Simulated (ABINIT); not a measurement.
## TlBr (Pm-3m): G0W0 in ABINIT against the bands in the screening

Wanted: the cheapest bands in the screening that holds the gap of TlBr (Pm-3m).

Program: ABINIT 10.8.3. Level of theory: PBE and many-body steps on it, plane waves. Results are calculated unless marked as measured.

Report form: the programs' logs are mostly left out.

**1. The starting structure**

It takes space group Pm-3m (No. 221, cubic). The conventional cell has a = 3.980 Å, b = 3.980 Å, c = 3.980 Å, α = 90.00°, β = 90.00°, γ = 90.00°. Tl has 8 Br at 3.45 Å nearest. Nearest to Br lie 8 Tl at 3.45 Å. Farther neighbours and most contacts between anions are not listed.

The cell and positions come from the Crystallography Open Database and are kept as given unless a step says otherwise. Spin-orbit coupling is left out unless a step names it.

**2. Screening, 4×4×4 mesh, 18 bands, screening to 195.9 eV**

This step: ABINIT 10.8.3; RPA screening on PBE, plane waves, norm-conserving pseudopotentials.

The RPA dielectric matrix is built and inverted for each q.

Contents of run.abi:

```
acell 3*1.0 Angstrom
rprim 
  3.980000000000 0.000000000000 0.000000000000
  0.000000000000 3.980000000000 0.000000000000
  0.000000000000 0.000000000000 3.980000000000
ntypat 2
znucl 81 35
natom 2
typat 1 2
xred 
  0.000000000000 0.000000000000 0.000000000000
  0.500000000000 0.500000000000 0.500000000000
pp_dirpath "pseudos"
pseudos "Tl.upf, Br.upf"
ecut 27
ngkpt 4 4 4
nshiftk 1
shiftk 0 0 0
kptopt 1
chksymbreak 0
istwfk *1
occopt 1
irdwfk 1
optdriver 3
nband 18
ecuteps 7.2
inclvkb 2
awtr 1
symchi 1
indata_prefix "in"
outdata_prefix "out"
tmpdata_prefix "tmp"
```

On the command line:

```bash
$ OMP_NUM_THREADS=1 mpirun -n 4 abinit run.abi > log
```

Run time: 4.9 s. Hardware: 4 MPI ranks of AMD EPYC 7R13 (Zen 3), shared host; peak memory 0.56 GiB; 19 s of CPU time.

Numbers from this step:

- ε∞ with local fields, on this mesh, along the program's q direction: 6.432
- the same without local fields: 7.399
- plasma frequency: 20.91 eV
- plane waves in the screening matrix: 389

Local fields lower ε∞ by 13 %. On a Γ-centred mesh this coarse the value itself is usually too large, while a short band sum pulls it down.

**3. 18 bands**

This step: G0W0 on PBE, plane waves, norm-conserving pseudopotentials.

run.abi: that of step 2 with these lines changed.

```diff
@@ -23,8 +23,17 @@
 irdwfk 1
-optdriver 3
-nband 18
+optdriver 4
+nband 153
+gwcalctyp 0
+ecutsigx 27
+symsigma 1
+nkptgw 2
+kptgw 
+  0.5000000000 0.0000000000 0.0000000000
+  0.0000000000 0.0000000000 0.0000000000
+bdgw 
+  8 13
+  8 12
 ecuteps 7.2
-inclvkb 2
-awtr 1
-symchi 1
+irdscr 1
+ppmodel 1
 indata_prefix "in"
```

Wall time 40 s (4 MPI ranks); peak memory 1.3 GiB; 2.7 min of CPU time.

Numbers from this step:

- G0W0 gap on the points computed: 2.694 eV
- starting gap on the mesh: 1.863 eV
- k of the valence top: 0.5, 0, 0
- k of the conduction bottom: 0.5, 0, 0
- Z at the valence top: 0.784
- Z at the conduction bottom: 0.819
- least direct G0W0 gap on the computed points: 2.694 eV

**4. Screening, 4×4×4 mesh, 42 bands, screening to 195.9 eV**

This step: RPA screening on PBE, plane waves, norm-conserving pseudopotentials.

run.abi: that of step 3 with these lines changed.

```diff
@@ -23,17 +23,8 @@
 irdwfk 1
-optdriver 4
-nband 153
-gwcalctyp 0
-ecutsigx 27
-symsigma 1
-nkptgw 2
-kptgw 
-  0.5000000000 0.0000000000 0.0000000000
-  0.0000000000 0.0000000000 0.0000000000
-bdgw 
-  8 13
-  8 12
+optdriver 3
+nband 42
 ecuteps 7.2
-irdscr 1
-ppmodel 1
+inclvkb 2
+awtr 1
+symchi 1
 indata_prefix "in"
```

Elapsed: 11 s, on 4 MPI ranks; peak memory 0.65 GiB; 44 s of CPU time.

This step gave:

| Property | Result |
| --- | --- |
| ε∞ with local fields, on this mesh, along the program's q direction | 6.504 |
| the same without local fields | 7.639 |
| plasma frequency | 20.91 eV |
| plane waves in the screening matrix | 389 |

**5. 42 bands**

The self-energy is evaluated for the states that the input lists, and the levels follow from it, in one-shot runs by the linearised quasiparticle equation.

This step: G0W0 on PBE, plane waves, norm-conserving pseudopotentials.

run.abi: that of step 4 with these lines changed.

```diff
@@ -23,8 +23,17 @@
 irdwfk 1
-optdriver 3
-nband 42
+optdriver 4
+nband 153
+gwcalctyp 0
+ecutsigx 27
+symsigma 1
+nkptgw 2
+kptgw 
+  0.5000000000 0.0000000000 0.0000000000
+  0.0000000000 0.0000000000 0.0000000000
+bdgw 
+  8 13
+  8 12
 ecuteps 7.2
-inclvkb 2
-awtr 1
-symchi 1
+irdscr 1
+ppmodel 1
 indata_prefix "in"
```

The job ended after 40 s (4 MPI ranks; peak memory 1.3 GiB).

Numbers from this step:

```yaml
g0w0_gap_on_the_points_computed: 2.717 eV
starting_gap_on_the_mesh: 1.863 eV
k_of_the_valence_top: 0.5, 0, 0
k_of_the_conduction_bottom: 0.5, 0, 0
z_at_the_valence_top: 0.793
z_at_the_conduction_bottom: 0.823
least_direct_g0w0_gap_on_the_computed_points: 2.717 eV
```

The gap on the mesh goes from 1.86 eV to 2.72 eV, a correction of +0.85 eV.

**6. Screening, 4×4×4 mesh, 153 bands, screening to 195.9 eV**

This step: RPA screening on PBE, plane waves, norm-conserving pseudopotentials.

run.abi: that of step 5 with these lines changed.

```diff
@@ -23,17 +23,8 @@
 irdwfk 1
-optdriver 4
+optdriver 3
 nband 153
-gwcalctyp 0
-ecutsigx 27
-symsigma 1
-nkptgw 2
-kptgw 
-  0.5000000000 0.0000000000 0.0000000000
-  0.0000000000 0.0000000000 0.0000000000
-bdgw 
-  8 13
-  8 12
 ecuteps 7.2
-irdscr 1
-ppmodel 1
+inclvkb 2
+awtr 1
+symchi 1
 indata_prefix "in"
```

Wall time 40 s (4 MPI ranks); peak memory 1 GiB.

Numbers from this step:

| Quantity | Value |
| --- | --- |
| ε∞ with local fields, on this mesh, along the program's q direction | 6.528 |
| the same without local fields | 7.705 |
| plasma frequency | 20.91 eV |
| plane waves in the screening matrix | 389 |

**7. 153 bands**

This step: G0W0 on PBE, plane waves, norm-conserving pseudopotentials.

run.abi: that of step 6 with these lines changed.

```diff
@@ -23,8 +23,17 @@
 irdwfk 1
-optdriver 3
+optdriver 4
 nband 153
+gwcalctyp 0
+ecutsigx 27
+symsigma 1
+nkptgw 2
+kptgw 
+  0.5000000000 0.0000000000 0.0000000000
+  0.0000000000 0.0000000000 0.0000000000
+bdgw 
+  8 13
+  8 12
 ecuteps 7.2
-inclvkb 2
-awtr 1
-symchi 1
+irdscr 1
+ppmodel 1
 indata_prefix "in"
```

The job ended after 40 s (4 MPI ranks; peak memory 1.3 GiB; 2.6 min of CPU time).

This step gave:

```
G0W0 gap on the points computed              : 2.83 eV
starting gap on the mesh                     : 1.863 eV
k of the valence top                         : 0.5, 0, 0
k of the conduction bottom                   : 0.5, 0, 0
least direct G0W0 gap on the computed points : 2.83 eV
```

Against the run before, the gap moves by +0.113 eV.

**8. Screening, 4×4×4 mesh, 341 bands, screening to 195.9 eV**

This step: RPA screening on PBE, plane waves, norm-conserving pseudopotentials.

run.abi: that of step 7 with these lines changed.

```diff
@@ -23,17 +23,8 @@
 irdwfk 1
-optdriver 4
-nband 153
-gwcalctyp 0
-ecutsigx 27
-symsigma 1
-nkptgw 2
-kptgw 
-  0.5000000000 0.0000000000 0.0000000000
-  0.0000000000 0.0000000000 0.0000000000
-bdgw 
-  8 13
-  8 12
+optdriver 3
+nband 341
 ecuteps 7.2
-irdscr 1
-ppmodel 1
+inclvkb 2
+awtr 1
+symchi 1
 indata_prefix "in"
```

It took 89 s on 4 MPI ranks; peak memory 1.8 GiB; 5.9 min of CPU time.

Numbers from this step:

```
ε∞ with local fields, on this mesh, along the program's q direction : 6.531
the same without local fields                                       : 7.711
plasma frequency                                                    : 20.91 eV
plane waves in the screening matrix                                 : 389
```

**9. 341 bands**

This step: G0W0 on PBE, plane waves, norm-conserving pseudopotentials.

run.abi: that of step 8 with these lines changed.

```diff
@@ -23,8 +23,17 @@
 irdwfk 1
-optdriver 3
-nband 341
+optdriver 4
+nband 153
+gwcalctyp 0
+ecutsigx 27
+symsigma 1
+nkptgw 2
+kptgw 
+  0.5000000000 0.0000000000 0.0000000000
+  0.0000000000 0.0000000000 0.0000000000
+bdgw 
+  8 13
+  8 12
 ecuteps 7.2
-inclvkb 2
-awtr 1
-symchi 1
+irdscr 1
+ppmodel 1
 indata_prefix "in"
```

Elapsed: 40 s, on 4 MPI ranks; peak memory 1.3 GiB.

Numbers from this step:

```
G0W0 gap on the points computed              : 2.846 eV
starting gap on the mesh                     : 1.863 eV
k of the valence top                         : 0.5, 0, 0
k of the conduction bottom                   : 0.5, 0, 0
least direct G0W0 gap on the computed points : 2.846 eV
```

Against the run before, the gap moves by +0.016 eV.

**10. Side by side**

Times are wall times on 4 MPI ranks of AMD EPYC 7R13 (Zen 3), shared host, good to a factor of about two. A run's time includes the screening step that it read.

| run | mesh | bands | screening cutoff (eV) | DFT gap (eV) | gap on the mesh (eV) | direct (eV) | ε∞ used | time |
| --- | --- | --- | --- | --- | --- | --- | --- | --- |
| 18 bands | 4×4×4 | 153 | 195.9 | 1.863 | 2.694 | 2.694 | 6.43 | 45 s |
| 42 bands | 4×4×4 | 153 | 195.9 | 1.863 | 2.717 | 2.717 | 6.50 | 51 s |
| 153 bands | 4×4×4 | 153 | 195.9 | 1.863 | 2.830 | 2.830 | 6.53 | 80 s |
| 341 bands | 4×4×4 | 153 | 195.9 | 1.863 | 2.846 | 2.846 | 6.53 | 2.2 min |

**11. Outcome**

```json
{
 "18 bands": "2.694 eV",
 "42 bands": "2.717 eV",
 "153 bands": "2.830 eV",
 "341 bands": "2.846 eV",
 "known limits": "not at the basis limit; exchange with frozen shells missing; no spin-orbit coupling; coarse k mesh"
}
```

**Reading.** The setting moved: bands in the screening. From 18 bands to 341 bands the gap moves by +0.15 eV, for 2.9 times the time. The last step still moves it by +0.016 eV. Bands and screening cutoff are coupled, so a series along one setting does not show full convergence. Bands and cutoff are finite, so the gap is not at the basis limit. The miss can reach some tenths of an eV and take either sign; the mesh is an error of its own. In the G0W0 runs levels were corrected at 2 k points alone, so a gap called «on the mesh» is the least over those, and an edge elsewhere would be missed. The 4×4×4 mesh is coarse for this cell, which bears on the long-range parts of exchange and screening. Where an edge is built on 6p states of lead, bismuth or thallium, scalar-relativistic gaps usually stand too wide, by a few tenths to over one eV. The norm-conserving file of at least one element keeps a d shell over frozen s and p shells of the same row. Exchange with those shells is missing from the self-energy, an error of 0.3 to 0.9 eV in cases checked, whose sign depends on which edge lies on those atoms. The many-body steps are scalar-relativistic: spin-orbit coupling is not in them.

[Paths, hosts, dates, memory and timing lines, banners, echoed tables and standing remarks are left out of the program output.]

[Logs are printed without paths, hosts, clocks, repeated set-up lines and the standing remarks that a program may print on its own settings, such as how far it seeks lower states.]

[Runs of the session that timed out or met a known fault of the program may be left out.]

[Hosts, paths, dates, database ids (printed as entryN), source tags and the programs' standing remarks are cut or masked in the printed files.]

[G0W0 gaps are taken among the corrected bands and points alone; a level outside them can change the order at an edge.]

[Where the unnamed code stands beside ABINIT at settings called matched, ABINIT's density can come from a denser mesh and the files from another edition; pairs whose starting gaps differed by over 0.03 eV were left out, so agreement reads better than it is.]
